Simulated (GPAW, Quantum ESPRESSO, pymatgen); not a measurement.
# MnSi (Brownleeite): relaxed cells against the measured structure, part 2 of 2

A determination of MnSi (Brownleeite) (doi:10.1017/S0885715600017504, 1991; from the Crystallography Open Database) has the symmetry P2_13 by its coordinates and, in the standard setting, a = 4.5559 Å; the temperature isn't stated. Of 2 other database entries left by a screen for date, conditions and known doubts (one for each paper, copies merged, outliers from papers on other subjects dropped), 2 agree within 0.3 % on the edges; their volumes differ by -0.5 to +0.1 %. An edge of 4.5598 Å at 298 K is reported in arxiv:cond-mat/0702460. The calculations give a static lattice, without the thermal and zero-point expansion that the measured cell holds, so a cell somewhat smaller than measured can be the better one. How near does each level of theory come, and at what cost?

Plane-wave DFT relaxations.

So far, conv a (Å): step 2 (PBE, the base run (Quantum ESPRESSO, GBRV 1.5 ultrasoft)) 4.52; step 3 (PBEsol) 4.47; step 4 (LDA) 4.43.

### 5. vdW-DF-cx

Level of this step: DFT, vdW-DF-cx, plane waves, GBRV 1.5 ultrasoft potentials, scalar-relativistic, ferromagnetic start, cell and ions relaxed at zero pressure, no thermal or zero-point expansion (Quantum ESPRESSO).

vdW-DF-cx is a nonlocal functional that holds dispersion in the density itself; it runs on the PBE potentials.

File pw.in:

```
&control
  calculation = 'vc-relax'
  pseudo_dir = './'
  outdir = './tmp'
  disk_io = 'none'
  tstress = .true.
  tprnfor = .true.
  forc_conv_thr = 3.89e-04
  etot_conv_thr = 1.0e-4
  nstep = 60
/
&system
  ibrav = 0
  nat = 8
  ntyp = 2
  ecutwfc = 40
  ecutrho = 240
  occupations = 'smearing'
  smearing = 'fd'
  degauss = 0.00367
  input_dft = 'vdw-df-cx'
  nspin = 2
  starting_magnetization(1) = 0.60
/
&electrons
  conv_thr = 4.0e-08
  mixing_beta = 0.4
  electron_maxstep = 120
/
&ions
/
&cell
  press_conv_thr = 0.15
/
ATOMIC_SPECIES
  Mn 54.938 mn_pbe_v1.5.uspp.F.UPF
  Si 28.085 si_pbe_v1.uspp.F.UPF
CELL_PARAMETERS angstrom
  4.55590000 0.00000000 0.00000000
  0.00000000 4.55590000 0.00000000
  0.00000000 0.00000000 4.55590000
ATOMIC_POSITIONS crystal
  Mn 0.13950000 0.13950000 0.13950000
  Mn 0.36050000 0.86050000 0.63950000
  Mn 0.63950000 0.36050000 0.86050000
  Mn 0.86050000 0.63950000 0.36050000
  Si 0.84740000 0.84740000 0.84740000
  Si 0.65260000 0.15260000 0.34740000
  Si 0.34740000 0.65260000 0.15260000
  Si 0.15260000 0.34740000 0.65260000
K_POINTS automatic
  7 7 7 0 0 0
```

On the command line:

```console
$ OMP_NUM_THREADS=1 mpirun -n 8 pw.x -nk 8 -in pw.in > pw.x.log
```

Log:

```text
[banner, memory and clock lines left out]
Program PWSCF v.7.5 starts

          URL

     IMPORTANT: XC functional enforced from input :
     Exchange-correlation= VDW-DF-CX
                           (   1   4  27   0   1   0   0)
     Any further DFT definition will be discarded
     Please, verify this is what you really want

     Message from routine setup:
[...]
[... timings left out ...]
Note: The following floating-point exceptions are signalling: IEEE_UNDERFLOW_FLAG
Note: The following floating-point exceptions are signalling: IEEE_UNDERFLOW_FLAG
Note: The following floating-point exceptions are signalling: IEEE_UNDERFLOW_FLAG
[...]
Note: The following floating-point exceptions are signalling: IEEE_UNDERFLOW_FLAG
Note: The following floating-point exceptions are signalling: IEEE_UNDERFLOW_FLAG
[key lines of the parts left out:]
!    total energy              =    -883.10381695 Ry
total magnetization       =     3.73 Bohr mag/cell
the Fermi energy is    16.3049 ev
convergence has been achieved in  20 iterations
```

It took 3.2 min on 8 MPI ranks of Arm Neoverse V2, shared host; peak memory 1.5 GiB.

Conventional cell: a = 4.4840 Å (-1.58 %); volume 11.270 Å³ an atom; total moment 3.73 μB a primitive cell.

vdW-DF-cx: volume error -4.7 %, against -2.5 % for PBE; the edges move by 0.74 % at most.

### 6. PBE, fixed cell

Holding the measured cell shows how hard the functional pushes on it, and relaxing the atoms shows whether the given positions are at rest.

pw.in, as its differences from that of step 5:

```diff
@@ -1,3 +1,3 @@
 &control
-  calculation = 'vc-relax'
+  calculation = 'relax'
   pseudo_dir = './'
@@ -20,3 +20,2 @@
   degauss = 0.00367
-  input_dft = 'vdw-df-cx'
   nspin = 2
@@ -30,5 +29,2 @@
 &ions
-/
-&cell
-  press_conv_thr = 0.15
 /
```

Log:

```text
[banner, memory and clock lines left out]
Program PWSCF v.7.5 starts

          URL

     Message from routine setup:
     using ibrav=0 with symmetry is DISCOURAGED, use correct ibrav instead

     G-vector sticks info

     bravais-lattice index     =            0
     lattice parameter (alat)  =       8.6094  a.u.
     unit-cell volume          =     638.1447 (a.u.)^3
     number of atoms/cell      =            8
[...]
End of BFGS Geometry Optimization

     Final energy             =    -883.4881261736 Ry

     File ./tmp/pwscf.bfgs deleted, as requested
Begin final coordinates

ATOMIC_POSITIONS (crystal)
[...]
Si               0.3449474007        0.6550525993        0.1550525993
Si               0.1550525993        0.3449474007        0.6550525993
End final coordinates

     Message from routine punch:
     Nothing written, as per user request (disk_io='none')

     [... timings left out ...]
[key lines of the parts left out:]
!    total energy              =    -883.48812617 Ry
total magnetization       =     3.98 Bohr mag/cell
the Fermi energy is    15.5512 ev
convergence has been achieved in   6 iterations
```

Elapsed: 97 s, on 8 MPI ranks; peak memory 0.88 GiB; 13 min of CPU time.

Fixed cell: the pressure is -4.9 GPa, so this level wants a smaller cell; atoms move by 0.030 Å at most.

### 7. rVV10

rVV10 joins a stiff exchange to a nonlocal correlation term; it runs on the PBE potentials.

pw.in, as its differences from that of step 6:

```diff
@@ -1,3 +1,3 @@
 &control
-  calculation = 'relax'
+  calculation = 'vc-relax'
   pseudo_dir = './'
@@ -20,2 +20,3 @@
   degauss = 0.00367
+  input_dft = 'rvv10'
   nspin = 2
@@ -29,2 +30,5 @@
 &ions
+/
+&cell
+  press_conv_thr = 0.15
 /
```

Log:

```text
[banner, memory and clock lines left out]
Program PWSCF v.7.5 starts

          URL

     IMPORTANT: XC functional enforced from input :
     Exchange-correlation= RVV10
                           (   1   4  13   4  26   0   0)
     Any further DFT definition will be discarded
     Please, verify this is what you really want

     Message from routine setup:
[...]
Computing stress (Cartesian axis) and pressure

          total   stress  (Ry/bohr**3)                   (kbar)     P=       -0.22
[...]
0.00000000  -0.00000148   0.00000000            0.00       -0.22        0.00
   0.00000000   0.00000000  -0.00000148            0.00        0.00       -0.22

     Message from routine punch:
     Nothing written, as per user request (disk_io='none')

     [... timings left out ...]
[key lines of the parts left out:]
!    total energy              =    -884.22519710 Ry
total magnetization       =     3.92 Bohr mag/cell
the Fermi energy is    15.8605 ev
convergence has been achieved in  15 iterations
```

Wall time 2.5 min (8 MPI ranks); peak memory 1.5 GiB; 20 min of CPU time.

Conventional cell: a = 4.5347 Å (-0.47 %); volume 11.656 Å³ an atom; total moment 3.92 μB a primitive cell.

rVV10: volume error -1.4 %, against -2.5 % for PBE; the edges move by 0.38 % at most.

### 8. PBE (QE, PseudoDojo)

Quantum ESPRESSO runs PBE again with another set of potentials, PseudoDojo 0.4.1 norm-conserving, and a cutoff of 1143 eV that wasn't tested.

pw.in, as its differences from that of step 7:

```diff
@@ -15,4 +15,4 @@
   ntyp = 2
-  ecutwfc = 40
-  ecutrho = 240
+  ecutwfc = 84
+  ecutrho = 336
   occupations = 'smearing'
@@ -20,3 +20,2 @@
   degauss = 0.00367
-  input_dft = 'rvv10'
   nspin = 2
@@ -35,4 +34,4 @@
 ATOMIC_SPECIES
-  Mn 54.938 mn_pbe_v1.5.uspp.F.UPF
-  Si 28.085 si_pbe_v1.uspp.F.UPF
+  Mn 54.938 Mn.upf
+  Si 28.085 Si.upf
 CELL_PARAMETERS angstrom
```

Log:

```text
[banner, memory and clock lines left out]
Program PWSCF v.7.5 starts

          URL

     Message from routine setup:
     using ibrav=0 with symmetry is DISCOURAGED, use correct ibrav instead

     G-vector sticks info

     bravais-lattice index     =            0
     lattice parameter (alat)  =       8.6094  a.u.
     unit-cell volume          =     638.1447 (a.u.)^3
     number of atoms/cell      =            8
[...]
Computing stress (Cartesian axis) and pressure

          total   stress  (Ry/bohr**3)                   (kbar)     P=       -4.69
[...]
0.00000000  -0.00003187   0.00000000            0.00       -4.69        0.00
   0.00000000   0.00000000  -0.00003187            0.00        0.00       -4.69

     Message from routine punch:
     Nothing written, as per user request (disk_io='none')

     [... timings left out ...]
[key lines of the parts left out:]
!    total energy              =    -905.45078140 Ry
total magnetization       =     3.98 Bohr mag/cell
the Fermi energy is    16.2089 ev
convergence has been achieved in  15 iterations
```

Run time: 6.5 min. Hardware: 8 MPI ranks; peak memory 1.4 GiB; 52 min of CPU time.

Conventional cell: a = 4.5125 Å (-0.95 %); volume 11.486 Å³ an atom; total moment 3.98 μB a primitive cell.

The last calculation, on a fresh basis, leaves -0.47 GPa. That residue limits the comparison, and a cutoff test may show a larger error.

PBE (QE, PseudoDojo): volume error -2.8 %, against -2.5 % for PBE; the edges move by 0.11 % at most.

### 9. PBE-D3(BJ)

A dispersion term is added to PBE, to see how much it pulls the cell in.

pw.in, as its differences from that of step 8:

```diff
@@ -15,4 +15,4 @@
   ntyp = 2
-  ecutwfc = 84
-  ecutrho = 336
+  ecutwfc = 40
+  ecutrho = 240
   occupations = 'smearing'
@@ -20,2 +20,5 @@
   degauss = 0.00367
+  vdw_corr = 'dft-d3'
+  dftd3_version = 4
+  dftd3_threebody = .false.
   nspin = 2
@@ -34,4 +37,4 @@
 ATOMIC_SPECIES
-  Mn 54.938 Mn.upf
-  Si 28.085 Si.upf
+  Mn 54.938 mn_pbe_v1.5.uspp.F.UPF
+  Si 28.085 si_pbe_v1.uspp.F.UPF
 CELL_PARAMETERS angstrom
```

Log:

```text
[banner, memory and clock lines left out]
Program PWSCF v.7.5 starts

          URL

     Message from routine setup:
     using ibrav=0 with symmetry is DISCOURAGED, use correct ibrav instead

     G-vector sticks info

     bravais-lattice index     =            0
     lattice parameter (alat)  =       8.6094  a.u.
     unit-cell volume          =     638.1447 (a.u.)^3
     number of atoms/cell      =            8
[...]
[... timings left out ...]
Note: The following floating-point exceptions are signalling: IEEE_UNDERFLOW_FLAG
Note: The following floating-point exceptions are signalling: IEEE_UNDERFLOW_FLAG
Note: The following floating-point exceptions are signalling: IEEE_UNDERFLOW_FLAG
[...]
Note: The following floating-point exceptions are signalling: IEEE_UNDERFLOW_FLAG
Note: The following floating-point exceptions are signalling: IEEE_UNDERFLOW_FLAG
[key lines of the parts left out:]
!    total energy              =    -883.75453080 Ry
total magnetization       =     3.81 Bohr mag/cell
the Fermi energy is    16.5654 ev
convergence has been achieved in  18 iterations
```

The job ended after 2.4 min (8 MPI ranks; peak memory 0.99 GiB).

Conventional cell: a = 4.4713 Å (-1.86 %); volume 11.174 Å³ an atom; total moment 3.81 μB a primitive cell.

PBE-D3(BJ): volume error -5.5 %, against -2.5 % for PBE; the edges move by 1.02 % at most.

### 10. Side by side

| run | Δa (%) | ΔV (%) | largest atom shift from the start (Å) | wall time |
| --- | --- | --- | --- | --- |
| PBE | -0.84 | -2.5 | 0.023 | 2.4 min |
| PBEsol | -1.87 | -5.5 | 0.018 | 2.3 min |
| LDA | -2.84 | -8.3 | 0.016 | 2.5 min |
| vdW-DF-cx | -1.58 | -4.7 | 0.020 | 3.2 min |
| rVV10 | -0.47 | -1.4 | 0.019 | 2.5 min |
| PBE (QE, PseudoDojo) | -0.95 | -2.8 | 0.022 | 6.5 min |
| PBE-D3(BJ) | -1.86 | -5.5 | 0.016 | 2.4 min |

Shifts are changes of fractional coordinates times the final cell. Quantum ESPRESSO times are on 8 MPI ranks of Arm Neoverse V2, shared host.

### 11. What came out

| Item | Value |
| --- | --- |
| measured volume | 11.820 Å³ an atom |
| range over the levels shown, base settings | -8.3 to -1.4 % |
| a, rVV10 | 4.5347 Å (measured 4.5559 Å) |

**Reading.** Among the levels shown here at base settings, second runs of a level in another program or with other potentials apart, nearest the measured volume is rVV10 (-1.4 %) and furthest LDA (-8.3 %). Thermal and zero-point motion add to the measured volume, from a few tenths of a percent in stiff or open networks to a few percent in soft salts, soft metals and crystals of the lightest elements, and a static lattice lacks it, so the fair target lies somewhat below the measured value, by an amount that wasn't calculated. The other entries differ from the reference by up to 0.5 % in volume. The order among levels that lie close together is therefore not settled, and convergence was looked at for the base level at most. Even PBE lies below the measured volume. Dispersion changes the volume by -3.0 points in PBE-D3(BJ). PBE (QE, PseudoDojo) lands -0.3 points from the PBE run with GBRV potentials; its own cutoff and mesh weren't tested. All magnetic runs start ferromagnetic and no other order was tried. Where the real compound is an antiferromagnet or a paramagnet, as most 3d oxides, halides and chalcogenides are, the errors mix the functional with the wrong order and are no fair test of it. No denser mesh was run at the base level, so convergence in that isn't shown. Among the Quantum ESPRESSO levels shown, wall times run from 2.3 min (PBEsol) to 3.2 min (vdW-DF-cx); they depend on the number of relaxation steps and on a shared host as well as on the functional. The series held 9 more runs that this account leaves out, of which 2 used unsound settings on purpose and 3 others didn't finish. A further level at base settings is among them, so «nearest», «furthest» and the ranges hold for the levels shown alone.

[Logs are printed without paths, hosts, clocks, repeated set-up lines and the standing remarks that a program may print on its own settings, such as how far it seeks lower states.]

[Hosts, paths, dates, database ids (printed as entryN), source tags and the programs' standing remarks are cut or masked in the printed files.]

[Quantum ESPRESSO's closing line is left out.]
